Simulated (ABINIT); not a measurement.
# AgBr (Fm-3m): G0W0 with ABINIT, start to end, part 2 of 2

How does a plane-wave GW calculation on AgBr (Fm-3m) run from the first input to the gap?

ABINIT 10.8.3; LDA and many-body steps on it, plane waves. Known limits of the many-body steps: not at the basis limit; d shell near the gap, gap tends to lie low; no spin-orbit coupling; coarse k mesh.

So far. Step 2 (Ground state): The gap is indirect, with the least direct gap 1.93 eV higher. Step 3 (Bands along the symmetry lines): The gap is 0.374 eV, as in the run before at this level.

The database entry behind the starting cell differs from later determinations by our own check (about 0.6 % short of the room-temperature cell), so it need not match the best structure at ambient conditions.

## (4) Empty states on the mesh, 4×4×4 mesh, 162 bands

Level of this step: DFT, LDA, plane waves, norm-conserving pseudopotentials (ABINIT).

The sums over transitions need many empty states on a uniform mesh; this step solves for them.

Input file run.abi:

```
acell 3*1.0 Angstrom
rprim 
  -0.000000000000 2.870150000000 2.870150000000
  2.870150000000 0.000000000000 2.870150000000
  2.870150000000 2.870150000000 0.000000000000
ntypat 2
znucl 47 35
natom 2
typat 1 2
xred 
  0.000000000000 0.000000000000 0.000000000000
  0.500000000000 0.500000000000 0.500000000000
pp_dirpath "pseudos"
pseudos "Ag.upf, Br.upf"
ecut 39
ngkpt 4 4 4
nshiftk 1
shiftk 0 0 0
kptopt 1
chksymbreak 0
irdden 1
istwfk *1
nband 162
prtvol 0
optdriver 6
gwr_task "HDIAGO"
paral_kgb 0
occopt 1
indata_prefix "in"
outdata_prefix "out"
tmpdata_prefix "tmp"
```

The run is started by

```console
$ OMP_NUM_THREADS=1 mpirun -n 4 abinit run.abi > log
```

Numbers of over 12 decimals in the logs are rounded to 6 here.

The program printed:

```text
[banner, memory and clock lines left out]
.Version 10.8.3 of ABINIT. v10.8.2 released Aug 2026.

 Symmetries : space group Fm -3 m (#225); Bravais cF (face-center cubic)
[... echo of the input left out ...]
== DATASET  1 ==================================================================
-   mpi_nproc: 4, omp_nthreads: 1 (-1 if OMP is not activated)

--- !DatasetInfo
iteration_state: {dtset: 1, }
dimensions: {natom: 2, nkpt: 8, mband: 162, nsppol: 1, nspinor: 1, nspden: 1, mpw: 3727, }
cutoff_energies: {ecut:  39.0, pawecutdg:  -1.0, }
electrons: {nelect:   2.60000000E+01, charge:   0.00000000E+00, occopt:   1.00000000E+00, tsmear:   1.00000000E-02, }

.Using double precision arithmetic; gwpc =  8

- Reading GS density from: in_DEN

--- Pseudopotential description ------------------------------------------------
- Ag Generated using ONCVPSP code by D. R. Hamann
- 47.00000  19.00000  180309                  znucl, zion, pspdat
12 -1012 2 -1 1484                            pspcod,pspxc,lmax,lloc,mmax
     nproj     2     2     2
  pspatm : epsatm=   27.75151743
         --- l  ekb(1:nproj) -->
             0    9.563916   -0.377404
             1    3.385278   -0.142579
             2   -1.707172   -0.417657
 pspatm: atomic psp has been read  and splines computed

- Br Generated using ONCVPSP code by D. R. Hamann
- 35.00000   7.00000  180309                  znucl, zion, pspdat
12 -1012 2 -1 1084                            pspcod,pspxc,lmax,lloc,mmax
     nproj     2     2     2
  pspatm : epsatm=   10.24179696
         --- l  ekb(1:nproj) -->
             0    8.567727    0.916355
             1    5.485988    0.898697
             2    2.423121    0.400160
 pspatm: atomic psp has been read  and splines computed

   9.87826174E+02                                ecore*ucvol(ha*bohr**3)

 Total charge density [el/Bohr^3]
)     Maximum=    2.1437E+00  at reduced coord.    0.0000    0.0889    0.9111
)     Minimum=    2.1491E-03  at reduced coord.    0.5111    0.4889    0.4889
   Integrated=    2.6000E+01

 === KS gaps after direct diagonalization ===
 Indirect band gap semiconductor
 Fundamental gap:     0.374 (eV)
   VBM:     4.680 (eV) at k: [ 5.0000E-01,  0.0000E+00,  0.0000E+00]
   CBM:     5.054 (eV) at k: [ 0.0000E+00,  0.0000E+00,  0.0000E+00]
 Direct gap:         2.306 (eV) at k: [ 0.0000E+00,  0.0000E+00,  0.0000E+00]

== END DATASET(S) ==============================================================

 -outvars: echo values of variables after computation  --------
           etotal      0.0000000000E+00
            nband         162
             nkpt           8
          spgroup         225
 [... the other variables as echoed above ...]

 Calculation completed.
```

Numbers from this step:

- gap: 0.3744 eV
- k of the valence top: 0.5, 0, 0
- k of the conduction bottom: 0, 0, 0
- least direct gap: 2.306 eV
- k points computed: 8
- lowest point of the top converged band, above the valence top: 110.2391 eV

On this mesh the gap is 0.374 eV.

## (5) Screening, 4×4×4 mesh, 154 bands, screening to 217.7 eV

The RPA dielectric matrix is built and inverted for each q.

This step: RPA screening on LDA, plane waves, norm-conserving pseudopotentials.

Changes to run.abi since step 4:

```diff
@@ -20,10 +20,11 @@
 chksymbreak 0
-irdden 1
 istwfk *1
-nband 162
-prtvol 0
-optdriver 6
-gwr_task "HDIAGO"
-paral_kgb 0
 occopt 1
+irdwfk 1
+optdriver 3
+nband 154
+ecuteps 8
+inclvkb 2
+awtr 1
+symchi 1
 indata_prefix "in"
```

The program printed:

```text
.Version 10.8.3 of ABINIT. v10.8.2 released Aug 2026.

 Symmetries : space group Fm -3 m (#225); Bravais cF (face-center cubic)
[... echo of the input left out ...]
== DATASET  1 ==================================================================
-   mpi_nproc: 4, omp_nthreads: 1 (-1 if OMP is not activated)

--- !DatasetInfo
iteration_state: {dtset: 1, }
dimensions: {natom: 2, nkpt: 8, mband: 154, nsppol: 1, nspinor: 1, nspden: 1, mpw: 3727, }
cutoff_energies: {ecut:  39.0, pawecutdg:  -1.0, }
electrons: {nelect:   2.60000000E+01, charge:   0.00000000E+00, occopt:   1.00000000E+00, tsmear:   1.00000000E-02, }

 SCREENING: Calculation of the susceptibility and dielectric matrices

 Based on a program developped by R.W. Godby, V. Olevano, G. Onida, and L. Reining.
 Incorporated in ABINIT by V. Olevano, G.-M. Rignanese, and M. Torrent.
.Using double precision arithmetic ; gwpc =  8

[... cell and pseudopotentials left out ...]
--------------------------------------------------------------------------------

 ==== K-mesh for the wavefunctions ====
 Number of points in the irreducible wedge :     8
[... list of points left out ...]
 Together with 48 symmetry operations and time-reversal symmetry
 yields    64 points in the full Brillouin Zone.

 ==== Q-mesh for the screening function ====
 Number of points in the irreducible wedge :     8
[... list of points left out ...]
 Together with 48 symmetry operations and time-reversal symmetry
 yields    64 points in the full Brillouin Zone.

 setmesh: FFT mesh size selected  =    32x   32x   32
          total number of points  =        32768

 vcoul_init : cutoff-mode = AUXILIARY_FUNCTION
 q-points for optical limit:   1
     1)      0.000010    0.000020    0.000030

- screening: taking advantage of time-reversal symmetry
- Maximum band index for partially occupied states nbvw = 13
- Remaining bands to be divided among processors   nbcw = 141
- Number of bands treated by each node ~35

 Number of electrons calculated from density =   26.0000; Expected =   26.0000
 average of density, n =  0.081477
 r_s =    1.4310
 omega_plasma =   27.5342 [eV]

 calculating chi0 at frequencies [eV] :
  1    0.000000E+00    0.000000E+00
  2    0.000000E+00    2.753418E+01

--------------------------------------------------------------------------------
  q-point number  1        q = ( 0.000000, 0.000000, 0.000000) [r.l.u.]
--------------------------------------------------------------------------------
[... chi0 elements left out ...]
 For q-point:  0.000010 0.000020 0.000030
  dielectric constant =   7.7386
  dielectric constant without local fields =   8.3166

  Average fulfillment of the sum rule on Im[epsilon] for q-point    1 :     77.72  [%]
[... wings left out ...]
  q-point number  2        q = ( 0.250000, 0.000000, 0.000000) [r.l.u.]
--------------------------------------------------------------------------------
[... chi0 elements left out ...]
  Average fulfillment of the sum rule on Im[epsilon] for q-point    2 :     87.85  [%]

 [... 6 further q-points ...]
```

Numbers from this step:

```yaml
eps_infinity_with_local_fields_on_this_mesh_along_the_program_s_q_direction: 7.739
the_same_without_local_fields: 8.317
plasma_frequency: 27.53 eV
plane_waves_in_the_screening_matrix: 331
```

Local fields lower ε∞ by 7 %. On a Γ-centred mesh this coarse the value itself is usually too large, while a short band sum pulls it down.

## (6) Self-energy, 4×4×4 mesh, 154 bands, screening to 217.7 eV

The self-energy is evaluated for the states that the input lists, and the levels follow from it, in one-shot runs by the linearised quasiparticle equation.

This step: G0W0 on LDA, plane waves, norm-conserving pseudopotentials.

Changes to run.abi since step 5:

```diff
@@ -23,8 +23,17 @@
 irdwfk 1
-optdriver 3
+optdriver 4
 nband 154
+gwcalctyp 0
+ecutsigx 39
+symsigma 1
+nkptgw 2
+kptgw 
+  0.5000000000 0.0000000000 0.0000000000
+  0.0000000000 0.0000000000 0.0000000000
+bdgw 
+  12 15
+  11 17
 ecuteps 8
-inclvkb 2
-awtr 1
-symchi 1
+irdscr 1
+ppmodel 1
 indata_prefix "in"
```

The program printed:

```text
.Version 10.8.3 of ABINIT. v10.8.2 released Aug 2026.

 Symmetries : space group Fm -3 m (#225); Bravais cF (face-center cubic)
[... echo of the input left out ...]
== DATASET  1 ==================================================================
-   mpi_nproc: 4, omp_nthreads: 1 (-1 if OMP is not activated)

--- !DatasetInfo
iteration_state: {dtset: 1, }
dimensions: {natom: 2, nkpt: 8, mband: 154, nsppol: 1, nspinor: 1, nspden: 1, mpw: 3727, }
cutoff_energies: {ecut:  39.0, pawecutdg:  -1.0, }
electrons: {nelect:   2.60000000E+01, charge:   0.00000000E+00, occopt:   1.00000000E+00, tsmear:   1.00000000E-02, }

 SIGMA: Calculation of the GW corrections

 Based on a program developped by R.W. Godby, V. Olevano, G. Onida, and L. Reining.
 Incorporated in ABINIT by V. Olevano, G.-M. Rignanese, and M. Torrent.
.Using double precision arithmetic ; gwpc =  8

[... cell and pseudopotentials left out ...]
--------------------------------------------------------------------------------

 ==== K-mesh for the wavefunctions ====
 Number of points in the irreducible wedge :     8
[... list of points left out ...]
 Together with 48 symmetry operations and time-reversal symmetry
 yields    64 points in the full Brillouin Zone.

 ==== Q-mesh for screening function ====
 Number of points in the irreducible wedge :     8
[... list of points left out ...]
 Together with 48 symmetry operations and time-reversal symmetry
 yields    64 points in the full Brillouin Zone.

 vcoul_init : cutoff-mode = AUXILIARY_FUNCTION
 q-points for optical limit:   1
     1)      0.000010    0.000020    0.000030
 setmesh: FFT mesh size selected  =    45x   45x   45
          total number of points  =        91125

 Number of electrons calculated from density =   26.0000; Expected =   26.0000
 average of density, n =  0.081477
 r_s =    1.4310
 omega_plasma =   27.5342 [eV]

 === KS Band Gaps ===
  >>>> For spin  1
   Minimum direct gap =   2.3059 [eV], located at k-point      :   0.0000  0.0000  0.0000
   Fundamental gap    =   0.3744 [eV], Top of valence bands at :   0.5000  0.0000  0.0000
                                       Bottom of conduction at :   0.0000  0.0000  0.0000
 SIGMA fundamental parameters:
 PLASMON POLE MODEL  1
 number of plane-waves for SigmaX                 3719
 number of plane-waves for SigmaC and W            331
 number of plane-waves for wavefunctions          3719
 number of bands                                   154
 number of independent spin polarizations            1
 number of spinorial components                      1
 number of k-points in IBZ                           8
 number of q-points in IBZ                           8
 number of symmetry operations                      48
 number of k-points in BZ                           64
 number of q-points in BZ                           64
 number of frequencies for dSigma/dE                 9
 frequency step for dSigma/dE [eV]                0.25
 number of omega for Sigma on real axis              0
 max omega for Sigma on real axis  [eV]           0.00
 zcut for avoiding poles [eV]                     0.10

 EPSILON^-1 parameters (SCR file):
 dimension of the eps^-1 matrix on file            331
 dimension of the eps^-1 matrix used               331
 number of plane-waves for wavefunctions          3719
 number of bands                                   154
 number of q-points in IBZ                           8
 number of frequencies                               2
 number of real frequencies                          1
 number of imag frequencies                          1

 matrix elements of self-energy operator (all in [eV])

 Perturbative Calculation

--- !SelfEnergy_ee
iteration_state: {dtset: 1, }
kpoint     : [   0.500,    0.000,    0.000, ]
spin       : 1
KS_gap     :    3.498
QP_gap     :    4.736
Delta_QP_KS:    1.238
data: !SigmaeeData |
     Band     E0 <VxcDFT>   SigX SigC(E0)      Z dSigC/dE  Sig(E)    E-E0       E
       12   4.680 -19.533 -23.873   3.306   0.794  -0.259 -20.354  -0.821   3.858
       13   4.680 -19.533 -23.873   3.306   0.794  -0.259 -20.354  -0.821   3.858
       14   8.177  -9.321  -4.844  -3.973   0.829  -0.206  -8.904   0.417   8.594
       15  11.049 -13.643  -7.409  -5.207   0.794  -0.259 -12.828   0.815  11.865

--- !SelfEnergy_ee
iteration_state: {dtset: 1, }
kpoint     : [   0.000,    0.000,    0.000, ]
spin       : 1
KS_gap     :    2.306
QP_gap     :    3.806
Delta_QP_KS:    1.500
data: !SigmaeeData |
     Band     E0 <VxcDFT>   SigX SigC(E0)      Z dSigC/dE  Sig(E)    E-E0       E
       11   2.748 -13.138 -16.629   2.294   0.794  -0.259 -14.090  -0.952   1.796
       12   2.748 -13.138 -16.629   2.294   0.794  -0.259 -14.090  -0.952   1.796
       13   2.748 -13.138 -16.629   2.294   0.794  -0.259 -14.090  -0.952   1.796
       14   5.054 -11.110  -6.661  -3.783   0.822  -0.216 -10.562   0.548   5.602
       15  14.535 -11.722  -6.604  -4.448   0.816  -0.225 -11.176   0.546  15.081
       16  14.535 -11.722  -6.604  -4.448   0.816  -0.225 -11.176   0.546  15.081
       17  14.535 -11.722  -6.604  -4.448   0.816  -0.225 -11.176   0.546  15.081

== END DATASET(S) ==============================================================
================================================================================

 -outvars: echo values of variables after computation  --------
           etotal      0.0000000000E+00
            nband         154
             nkpt           8
          spgroup         225
 [... the other variables as echoed above ...]

 Calculation completed.
```

Numbers from this step:

```
G0W0 gap on the points computed              : 1.744 eV
starting gap on the mesh                     : 0.3744 eV
k of the valence top                         : 0.5, 0, 0
k of the conduction bottom                   : 0, 0, 0
Z at the valence top                         : 0.794
Z at the conduction bottom                   : 0.822
least direct G0W0 gap on the computed points : 3.806 eV
```

The gap on the mesh goes from 0.37 eV to 1.74 eV, a correction of +1.37 eV.

Limits: finite bands, cutoff and mesh; d shell near the gap, gap tends to lie low; no spin-orbit coupling; coarse k mesh. v1 is the top filled band, c1 the lowest empty one. Levels before and after the correction, in eV, zero at the valence-band top of each column:

```
           conduction bottom  valence top
Kohn-Sham               0.37         0.00
     G0W0               1.74         0.00
```

```
                     level  energy (eV)
Kohn-Sham  (0.5 0 0) v2-v1        0.000
Kohn-Sham     (0.5 0 0) c1        3.498
Kohn-Sham     (0.5 0 0) c2        6.370
Kohn-Sham          Γ v3-v1       -1.931
Kohn-Sham             Γ c1        0.374
Kohn-Sham          Γ c2-c4        9.855
     G0W0  (0.5 0 0) v2-v1        0.000
     G0W0     (0.5 0 0) c1        4.736
     G0W0     (0.5 0 0) c2        8.007
     G0W0          Γ v3-v1       -2.062
     G0W0             Γ c1        1.744
     G0W0          Γ c2-c4       11.223
```

## (8) Outcome

| Quantity | Value |
| --- | --- |
| LDA gap | 0.37 eV, indirect |
| G0W0 gap on the mesh | 1.74 eV |
| GW settings | 4×4×4 mesh, 154 bands, screening to 217.7 eV, Godby-Needs plasmon pole |
| known limits | not at the basis limit; d shell near the gap, gap tends to lie low; no spin-orbit coupling; coarse k mesh |

What this shows: G0W0 moves the gap on the mesh from 0.37 eV to 1.74 eV (+1.37 eV), with Z of 0.79 and 0.82 at the edges. Local fields lower the RPA ε∞ on this mesh from 8.32 to 7.74; a Γ-centred mesh this coarse tends to raise both, most where the direct gap is narrow, while a short band sum lowers them. Only 2 of the mesh's irreducible points were corrected, so a valley elsewhere could overtake. Bands and cutoff are finite, so the gap is not at the basis limit. The miss can reach some tenths of an eV and take either sign; the mesh is an error of its own. In the G0W0 run levels were corrected at 2 k points alone, so a gap called «on the mesh» is the least over those, and an edge elsewhere would be missed. The 4×4×4 mesh is coarse for this cell, which bears on the long-range parts of exchange and screening. A d shell, filled or nearly so, lies near the gap. One-shot GW converges very slowly in bands there, not always from below, and on a semilocal start the gap tends to come out low; starts rich in exact exchange can overshoot instead. The many-body steps are scalar-relativistic: spin-orbit coupling is not in them.

[Paths, hosts, dates, memory and timing lines, banners, echoed tables and standing remarks are left out of the program output.]

[Logs are printed without paths, hosts, clocks, repeated set-up lines and the standing remarks that a program may print on its own settings, such as how far it seeks lower states.]

[Runs of the session that timed out or met a known fault of the program may be left out.]

[Hosts, paths, dates, database ids (printed as entryN), source tags and the programs' standing remarks are cut or masked in the printed files.]

[G0W0 gaps are taken among the corrected bands and points alone; a level outside them can change the order at an edge.]

[Where the unnamed code stands beside ABINIT at settings called matched, ABINIT's density can come from a denser mesh and the files from another edition; pairs whose starting gaps differed by over 0.03 eV were left out, so agreement reads better than it is.]
